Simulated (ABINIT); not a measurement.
# KIO3 (R3): G0W0 with and without spin-orbit coupling

Is the spin-orbit change of the gap of KIO3 (R3) the same in DFT and in GW?

Main program and level: ABINIT 10.8.3; PBEsol and many-body steps on it, plane waves.

### 1. Set-up

Symmetry: R3, No. 146, trigonal system. Conventional cell: a = 6.310 Å, b = 6.310 Å, c = 8.037 Å, α = 90.00°, β = 90.00°, γ = 120.00°. K has 12 O at 2.99 to 3.54 Å nearest. I has 3 O at 1.84 Å nearest. O has 2 I at 1.84 to 2.72 Å and 4 K at 2.99 to 3.54 Å nearest. Farther neighbours and most contacts between anions are not listed.

Structure file:

```cif
data_structure
_symmetry_space_group_name_H-M 'R3:H'
_symmetry_Int_Tables_number 146
_cell_length_a 6.3102
_cell_length_b 6.3102
_cell_length_c 8.0370
_cell_angle_alpha 90.000
_cell_angle_beta 90.000
_cell_angle_gamma 120.000
_cell_volume 277.15
loop_
_atom_site_label
_atom_site_type_symbol
_atom_site_symmetry_multiplicity
_atom_site_Wyckoff_symbol
_atom_site_fract_x
_atom_site_fract_y
_atom_site_fract_z
_atom_site_occupancy
K1 K 3 a 0.33333 0.66667 0.17246 1
I1 I 3 a 0.33333 0.66667 0.67141 1
O1 O 9 b 0.70242 0.84023 0.89757 1
```

The cell and positions are those that the Materials Project relaxed with its own functionals (PBE, PBE+U or r2SCAN), kept fixed. Spin-orbit coupling is left out unless a step names it.

### 2. Empty states on the mesh, 2×2×2 mesh, 68 bands

This step: ABINIT 10.8.3; DFT, PBEsol, plane waves, norm-conserving pseudopotentials.

The sums over transitions need many empty states on a uniform mesh; this step solves for them.

File run.abi:

```
acell 3*1.0 Angstrom
rprim 
  3.155098949409 1.821597227778 2.678999402088
  -3.155098949409 1.821597227778 2.678999402088
  0.000000000000 -3.643194455506 2.678999402123
ntypat 3
znucl 19 53 8
natom 5
typat 1 2 3 3 3
xred 
  0.505789000000 0.505789000000 0.505789000000
  0.004742000000 0.004742000000 0.004742000000
  0.599984000000 0.035378000000 0.057337000000
  0.035378000000 0.057337000000 0.599984000000
  0.057337000000 0.599984000000 0.035378000000
pp_dirpath "pseudos"
pseudos "K.upf, I.upf, O.upf"
ecut 36
ngkpt 2 2 2
nshiftk 1
shiftk 0 0 0
kptopt 1
chksymbreak 0
iscf -2
irdden 1
istwfk *1
nband 68
nbdbuf 6
tolwfr 1e-09
nstep 60
prtvol 0
indata_prefix "in"
outdata_prefix "out"
tmpdata_prefix "tmp"
```

Started as:

```console
OMP_NUM_THREADS=1 mpirun -n 8 abinit run.abi > log
```

Numbers of over 12 decimals in the logs are rounded to 6 here.

What it wrote:

```text
.Version 10.8.3 of ABINIT. v10.8.2 released Aug 2026.

 Symmetries : space group R3 (#146); Bravais hR (rhombohedral)
[... echo of the input left out ...]
== DATASET  1 ==================================================================
-   mpi_nproc: 8, omp_nthreads: 1 (-1 if OMP is not activated)
-    --> not optimal distribution: autoparal keyword recommended in input file <--

--- !DatasetInfo
iteration_state: {dtset: 1, }
dimensions: {natom: 5, nkpt: 4, mband: 68, nsppol: 1, nspinor: 1, nspden: 1, mpw: 6433, }
cutoff_energies: {ecut:  36.0, pawecutdg:  -1.0, }
[...]
1.02562    1.02562    1.07485    1.07746    1.07746    1.14749    1.14749    1.15512
   1.17763    1.19411    1.19411    1.23939    1.26304    1.26304    1.26650    1.26995
   1.28392    1.28392    1.29494    1.36035
 prteigrs : prtvol=0 or 1, do not print more k-points.

== END DATASET(S) ==============================================================
================================================================================

 -outvars: echo values of variables after computation  --------
            nband          68
             nkpt           4
          spgroup         146
 [... the other variables as echoed above ...]

 Calculation completed.
```

Wall time 15 s (8 MPI ranks of Arm Neoverse V1, shared host); peak memory 0.55 GiB.

Numbers from this step:

```
gap                                                           : 2.457 eV
k of the valence top                                          : 0.5, 0.5, 0.5
k of the conduction bottom                                    : 0.5, 0.5, 0.5
least direct gap                                              : 2.457 eV
k points computed                                             : 4
lowest point of the top converged band, above the valence top : 31.90 eV
```

On this mesh the gap is 2.457 eV.

The density comes from a self-consistent run that is not shown.

### 3. Screening, 2×2×2 mesh, 62 bands, screening to 98 eV

The RPA dielectric matrix is built and inverted for each q.

This step: RPA screening on PBEsol, plane waves, norm-conserving pseudopotentials.

run.abi, as its differences from that of step 2:

```diff
@@ -23,10 +23,11 @@
 chksymbreak 0
-iscf -2
-irdden 1
 istwfk *1
-nband 68
-nbdbuf 6
-tolwfr 1e-09
-nstep 60
-prtvol 0
+occopt 1
+irdwfk 1
+optdriver 3
+nband 62
+ecuteps 3.6
+inclvkb 0
+awtr 1
+symchi 1
 indata_prefix "in"
```

What it wrote:

```text
.Version 10.8.3 of ABINIT. v10.8.2 released Aug 2026.

 Symmetries : space group R3 (#146); Bravais hR (rhombohedral)
[... echo of the input left out ...]
== DATASET  1 ==================================================================
-   mpi_nproc: 8, omp_nthreads: 1 (-1 if OMP is not activated)

--- !DatasetInfo
iteration_state: {dtset: 1, }
dimensions: {natom: 5, nkpt: 4, mband: 62, nsppol: 1, nspinor: 1, nspden: 1, mpw: 6433, }
cutoff_energies: {ecut:  36.0, pawecutdg:  -1.0, }
electrons: {nelect:   3.40000000E+01, charge:   0.00000000E+00, occopt:   1.00000000E+00, tsmear:   1.00000000E-02, }

 SCREENING: Calculation of the susceptibility and dielectric matrices

 Based on a program developped by R.W. Godby, V. Olevano, G. Onida, and L. Reining.
 Incorporated in ABINIT by V. Olevano, G.-M. Rignanese, and M. Torrent.
.Using double precision arithmetic ; gwpc =  8

[... cell and pseudopotentials left out ...]
--------------------------------------------------------------------------------

 ==== K-mesh for the wavefunctions ====
 Number of points in the irreducible wedge :     4
[... list of points left out ...]
 Together with  3 symmetry operations and time-reversal symmetry
 yields     8 points in the full Brillouin Zone.

 ==== Q-mesh for the screening function ====
 Number of points in the irreducible wedge :     4
[... list of points left out ...]
 Together with  3 symmetry operations and time-reversal symmetry
 yields     8 points in the full Brillouin Zone.

 setmesh: FFT mesh size selected  =    32x   32x   32
          total number of points  =        32768

 vcoul_init : cutoff-mode = AUXILIARY_FUNCTION
 q-points for optical limit:   1
     1)      0.000010    0.000020    0.000030

- screening: taking advantage of time-reversal symmetry
- Maximum band index for partially occupied states nbvw = 17
- Remaining bands to be divided among processors   nbcw = 45
- Number of bands treated by each node ~5

 Number of electrons calculated from density =   34.0000; Expected =   34.0000
 average of density, n =  0.054537
 r_s =    1.6358
 omega_plasma =   22.5269 [eV]

 calculating chi0 at frequencies [eV] :
  1    0.000000E+00    0.000000E+00
  2    0.000000E+00    2.252694E+01

--------------------------------------------------------------------------------
  q-point number  1        q = ( 0.000000, 0.000000, 0.000000) [r.l.u.]
--------------------------------------------------------------------------------
[... chi0 elements left out ...]
 For q-point:  0.000010 0.000020 0.000030
  dielectric constant =   5.4364
  dielectric constant without local fields =   6.4519

  Average fulfillment of the sum rule on Im[epsilon] for q-point    1 :     41.62  [%]
[... wings left out ...]
  q-point number  2        q = ( 0.500000, 0.000000, 0.000000) [r.l.u.]
--------------------------------------------------------------------------------
[... chi0 elements left out ...]
  Average fulfillment of the sum rule on Im[epsilon] for q-point    2 :     52.01  [%]

 [... 2 further q-points ...]
```

Run time: 4.4 s. Hardware: 8 MPI ranks; peak memory 0.69 GiB; 34 s of CPU time.

This step gave:

| Quantity | Value |
| --- | --- |
| ε∞ with local fields, on this mesh, along the program's q direction | 5.436 |
| the same without local fields | 6.452 |
| plasma frequency | 22.53 eV |
| plane waves in the screening matrix | 191 |

Local fields lower ε∞ by 16 %. On a Γ-centred mesh this coarse the value itself is usually too large, while a short band sum pulls it down.

### 4. Scalar-relativistic

The self-energy is evaluated for the states that the input lists, and the levels follow from it, in one-shot runs by the linearised quasiparticle equation.

This step: G0W0 on PBEsol, plane waves, norm-conserving pseudopotentials.

run.abi, as its differences from that of step 3:

```diff
@@ -26,8 +26,17 @@
 irdwfk 1
-optdriver 3
+optdriver 4
 nband 62
+gwcalctyp 0
+ecutsigx 36
+symsigma 1
+nkptgw 2
+kptgw 
+  0.5000000000 0.5000000000 0.5000000000
+  0.0000000000 0.0000000000 0.0000000000
+bdgw 
+  16 19
+  15 20
 ecuteps 3.6
-inclvkb 0
-awtr 1
-symchi 1
+irdscr 1
+ppmodel 1
 indata_prefix "in"
```

What it wrote:

```text
.Version 10.8.3 of ABINIT. v10.8.2 released Aug 2026.

 Symmetries : space group R3 (#146); Bravais hR (rhombohedral)
[... echo of the input left out ...]
== DATASET  1 ==================================================================
-   mpi_nproc: 8, omp_nthreads: 1 (-1 if OMP is not activated)

--- !DatasetInfo
iteration_state: {dtset: 1, }
dimensions: {natom: 5, nkpt: 4, mband: 62, nsppol: 1, nspinor: 1, nspden: 1, mpw: 6433, }
cutoff_energies: {ecut:  36.0, pawecutdg:  -1.0, }
electrons: {nelect:   3.40000000E+01, charge:   0.00000000E+00, occopt:   1.00000000E+00, tsmear:   1.00000000E-02, }

 SIGMA: Calculation of the GW corrections

 Based on a program developped by R.W. Godby, V. Olevano, G. Onida, and L. Reining.
 Incorporated in ABINIT by V. Olevano, G.-M. Rignanese, and M. Torrent.
.Using double precision arithmetic ; gwpc =  8

[... cell and pseudopotentials left out ...]
--------------------------------------------------------------------------------

 ==== K-mesh for the wavefunctions ====
 Number of points in the irreducible wedge :     4
[... list of points left out ...]
 Together with  3 symmetry operations and time-reversal symmetry
 yields     8 points in the full Brillouin Zone.

 ==== Q-mesh for screening function ====
 Number of points in the irreducible wedge :     4
[... list of points left out ...]
 Together with  3 symmetry operations and time-reversal symmetry
 yields     8 points in the full Brillouin Zone.

 vcoul_init : cutoff-mode = AUXILIARY_FUNCTION
 q-points for optical limit:   1
     1)      0.000010    0.000020    0.000030
 setmesh: FFT mesh size selected  =    48x   48x   48
          total number of points  =       110592

 Number of electrons calculated from density =   34.0000; Expected =   34.0000
 average of density, n =  0.054537
 r_s =    1.6358
 omega_plasma =   22.5269 [eV]

 === KS Band Gaps ===
  >>>> For spin  1
   Minimum direct gap =   2.4574 [eV], located at k-point      :   0.5000  0.5000  0.5000
   Fundamental gap    =   2.4574 [eV], Top of valence bands at :   0.5000  0.5000  0.5000
                                       Bottom of conduction at :   0.5000  0.5000  0.5000
 SIGMA fundamental parameters:
 PLASMON POLE MODEL  1
 number of plane-waves for SigmaX                 6433
 number of plane-waves for SigmaC and W            191
 number of plane-waves for wavefunctions          6433
 number of bands                                    62
 number of independent spin polarizations            1
 number of spinorial components                      1
 number of k-points in IBZ                           4
 number of q-points in IBZ                           4
 number of symmetry operations                       3
 number of k-points in BZ                            8
 number of q-points in BZ                            8
 number of frequencies for dSigma/dE                 9
 frequency step for dSigma/dE [eV]                0.25
 number of omega for Sigma on real axis              0
 max omega for Sigma on real axis  [eV]           0.00
 zcut for avoiding poles [eV]                     0.10

 EPSILON^-1 parameters (SCR file):
 dimension of the eps^-1 matrix on file            191
 dimension of the eps^-1 matrix used               191
 number of plane-waves for wavefunctions          6433
 number of bands                                    62
 number of q-points in IBZ                           4
 number of frequencies                               2
 number of real frequencies                          1
 number of imag frequencies                          1

 matrix elements of self-energy operator (all in [eV])

 Perturbative Calculation

--- !SelfEnergy_ee
iteration_state: {dtset: 1, }
kpoint     : [   0.500,    0.500,    0.500, ]
spin       : 1
KS_gap     :    2.457
QP_gap     :    4.075
Delta_QP_KS:    1.617
data: !SigmaeeData |
     Band     E0 <VxcDFT>   SigX SigC(E0)      Z dSigC/dE  Sig(E)    E-E0       E
       16   1.318 -19.348 -24.620   5.151   0.759  -0.317 -19.440  -0.093   1.226
       17   1.914 -16.956 -20.562   3.468   0.788  -0.269 -17.064  -0.109   1.805
       18   4.371 -13.616  -9.527  -2.233   0.813  -0.230 -12.107   1.509   5.880
       19   4.371 -13.616  -9.527  -2.233   0.813  -0.230 -12.107   1.509   5.880

--- !SelfEnergy_ee
iteration_state: {dtset: 1, }
kpoint     : [   0.000,    0.000,    0.000, ]
spin       : 1
KS_gap     :    5.973
QP_gap     :    7.173
Delta_QP_KS:    1.200
data: !SigmaeeData |
     Band     E0 <VxcDFT>   SigX SigC(E0)      Z dSigC/dE  Sig(E)    E-E0       E
       15   0.613 -18.621 -23.990   5.101   0.761  -0.314 -18.825  -0.204   0.408
       16   0.613 -18.621 -23.990   5.101   0.761  -0.314 -18.825  -0.204   0.408
       17   0.870 -18.685 -24.138   5.213   0.759  -0.318 -18.867  -0.182   0.688
       18   6.843  -9.380  -5.052  -3.122   0.845  -0.184  -8.361   1.018   7.861
       19   8.373 -16.604 -10.953  -2.944   0.784  -0.276 -14.482   2.121  10.495
       20   8.373 -16.604 -10.953  -2.944   0.784  -0.276 -14.482   2.121  10.495

== END DATASET(S) ==============================================================
================================================================================

 -outvars: echo values of variables after computation  --------
           etotal      0.0000000000E+00
            nband          62
             nkpt           4
          spgroup         146
 [... the other variables as echoed above ...]

 Calculation completed.
```

Wall time 4.1 s (8 MPI ranks); peak memory 0.75 GiB; 32 s of CPU time.

This step gave:

```
G0W0 gap on the points computed              : 4.075 eV
starting gap on the mesh                     : 2.457 eV
k of the valence top                         : 0.5, 0.5, 0.5
k of the conduction bottom                   : 0.5, 0.5, 0.5
Z at the valence top                         : 0.788
Z at the conduction bottom                   : 0.813
least direct G0W0 gap on the computed points : 4.075 eV
```

The gap on the mesh goes from 2.46 eV to 4.08 eV, a correction of +1.62 eV.

### 5. Empty states on the mesh, 2×2×2 mesh, 136 bands

This step: DFT, PBEsol with spin-orbit coupling, plane waves, norm-conserving pseudopotentials.

run.abi, as its differences from that of step 4:

```diff
@@ -18,2 +18,3 @@
 ecut 36
+nspinor 2
 ngkpt 2 2 2
@@ -23,20 +24,10 @@
 chksymbreak 0
+iscf -2
+irdden 1
 istwfk *1
-occopt 1
-irdwfk 1
-optdriver 4
-nband 62
-gwcalctyp 0
-ecutsigx 36
-symsigma 1
-nkptgw 2
-kptgw 
-  0.5000000000 0.5000000000 0.5000000000
-  0.0000000000 0.0000000000 0.0000000000
-bdgw 
-  16 19
-  15 20
-ecuteps 3.6
-irdscr 1
-ppmodel 1
+nband 136
+nbdbuf 12
+tolwfr 1e-09
+nstep 60
+prtvol 0
 indata_prefix "in"
```

What it wrote:

```text
.Version 10.8.3 of ABINIT. v10.8.2 released Aug 2026.

 Symmetries : space group R3 (#146); Bravais hR (rhombohedral)
[... echo of the input left out ...]
== DATASET  1 ==================================================================
-   mpi_nproc: 8, omp_nthreads: 1 (-1 if OMP is not activated)
-    --> not optimal distribution: autoparal keyword recommended in input file <--

--- !DatasetInfo
iteration_state: {dtset: 1, }
dimensions: {natom: 5, nkpt: 4, mband: 136, nsppol: 1, nspinor: 2, nspden: 1, mpw: 6433, }
cutoff_energies: {ecut:  36.0, pawecutdg:  -1.0, }
[...]
1.26029    1.26029    1.26618    1.26618    1.26650    1.26650    1.27004    1.27004
   1.28379    1.28379    1.28422    1.28422    1.29512    1.29512    1.36026    1.36048
 prteigrs : prtvol=0 or 1, do not print more k-points.

== END DATASET(S) ==============================================================
================================================================================

 -outvars: echo values of variables after computation  --------
            nband         136
             nkpt           4
          spgroup         146
 [... the other variables as echoed above ...]

 Calculation completed.
```

Elapsed: 90 s, on 8 MPI ranks; peak memory 0.73 GiB.

Numbers from this step:

* gap: 2.279 eV
* k of the valence top: 0.5, 0.5, 0.5
* k of the conduction bottom: 0.5, 0.5, 0.5
* least direct gap: 2.279 eV
* k points computed: 4
* lowest point of the top converged band, above the valence top: 31.93 eV

On this mesh the gap is 2.279 eV.

The density comes from a self-consistent run that is not shown, made with spin-orbit coupling and fully relativistic files.

### 6. Screening, 2×2×2 mesh, 124 bands, screening to 98 eV

This step: RPA screening on PBEsol with spin-orbit coupling, plane waves, norm-conserving pseudopotentials.

run.abi, as its differences from that of step 5:

```diff
@@ -24,10 +24,11 @@
 chksymbreak 0
-iscf -2
-irdden 1
 istwfk *1
-nband 136
-nbdbuf 12
-tolwfr 1e-09
-nstep 60
-prtvol 0
+occopt 1
+irdwfk 1
+optdriver 3
+nband 124
+ecuteps 3.6
+inclvkb 0
+awtr 1
+symchi 1
 indata_prefix "in"
```

What it wrote:

```text
.Version 10.8.3 of ABINIT. v10.8.2 released Aug 2026.

 Symmetries : space group R3 (#146); Bravais hR (rhombohedral)
[... echo of the input left out ...]
== DATASET  1 ==================================================================
-   mpi_nproc: 8, omp_nthreads: 1 (-1 if OMP is not activated)

--- !DatasetInfo
iteration_state: {dtset: 1, }
dimensions: {natom: 5, nkpt: 4, mband: 124, nsppol: 1, nspinor: 2, nspden: 1, mpw: 6433, }
cutoff_energies: {ecut:  36.0, pawecutdg:  -1.0, }
electrons: {nelect:   3.40000000E+01, charge:   0.00000000E+00, occopt:   1.00000000E+00, tsmear:   1.00000000E-02, }

 SCREENING: Calculation of the susceptibility and dielectric matrices

 Based on a program developped by R.W. Godby, V. Olevano, G. Onida, and L. Reining.
 Incorporated in ABINIT by V. Olevano, G.-M. Rignanese, and M. Torrent.
.Using double precision arithmetic ; gwpc =  8

[... cell and pseudopotentials left out ...]
--------------------------------------------------------------------------------

 ==== K-mesh for the wavefunctions ====
 Number of points in the irreducible wedge :     4
[... list of points left out ...]
 Together with  3 symmetry operations and time-reversal symmetry
 yields     8 points in the full Brillouin Zone.

 ==== Q-mesh for the screening function ====
 Number of points in the irreducible wedge :     4
[... list of points left out ...]
 Together with  3 symmetry operations and time-reversal symmetry
 yields     8 points in the full Brillouin Zone.

 setmesh: FFT mesh size selected  =    32x   32x   32
          total number of points  =        32768

 vcoul_init : cutoff-mode = AUXILIARY_FUNCTION
 q-points for optical limit:   1
     1)      0.000010    0.000020    0.000030

- screening: taking advantage of time-reversal symmetry
- Maximum band index for partially occupied states nbvw = 34
- Remaining bands to be divided among processors   nbcw = 90
- Number of bands treated by each node ~11

 Number of electrons calculated from density =   34.0000; Expected =   34.0000
 average of density, n =  0.054537
 r_s =    1.6358
 omega_plasma =   22.5269 [eV]

 calculating chi0 at frequencies [eV] :
  1    0.000000E+00    0.000000E+00
  2    0.000000E+00    2.252694E+01

--------------------------------------------------------------------------------
  q-point number  1        q = ( 0.000000, 0.000000, 0.000000) [r.l.u.]
--------------------------------------------------------------------------------
[... chi0 elements left out ...]
 For q-point:  0.000010 0.000020 0.000030
  dielectric constant =   5.4009
  dielectric constant without local fields =   6.4026

  Average fulfillment of the sum rule on Im[epsilon] for q-point    1 :     41.63  [%]
[... wings left out ...]
  q-point number  2        q = ( 0.500000, 0.000000, 0.000000) [r.l.u.]
--------------------------------------------------------------------------------
[... chi0 elements left out ...]
  Average fulfillment of the sum rule on Im[epsilon] for q-point    2 :     52.15  [%]

 [... 2 further q-points ...]
```

Run time: 17 s. Hardware: 8 MPI ranks; peak memory 2.2 GiB; 2.2 min of CPU time.

Numbers from this step:

- ε∞ with local fields, on this mesh, along the program's q direction: 5.401
- the same without local fields: 6.403
- plasma frequency: 22.53 eV
- plane waves in the screening matrix: 191

(Part 1 of 2 ends here.)

[Paths, hosts, dates, memory and timing lines, banners, echoed tables and standing remarks are left out of the program output.]

[Logs are printed without paths, hosts, clocks, repeated set-up lines and the standing remarks that a program may print on its own settings, such as how far it seeks lower states.]

[Runs of the session that timed out or met a known fault of the program may be left out.]

[Hosts, paths, dates, database ids (printed as entryN), source tags and the programs' standing remarks are cut or masked in the printed files.]

[G0W0 gaps are taken among the corrected bands and points alone; a level outside them can change the order at an edge.]

[Where the unnamed code stands beside ABINIT at settings called matched, ABINIT's density can come from a denser mesh and the files from another edition; pairs whose starting gaps differed by over 0.03 eV were left out, so agreement reads better than it is.]
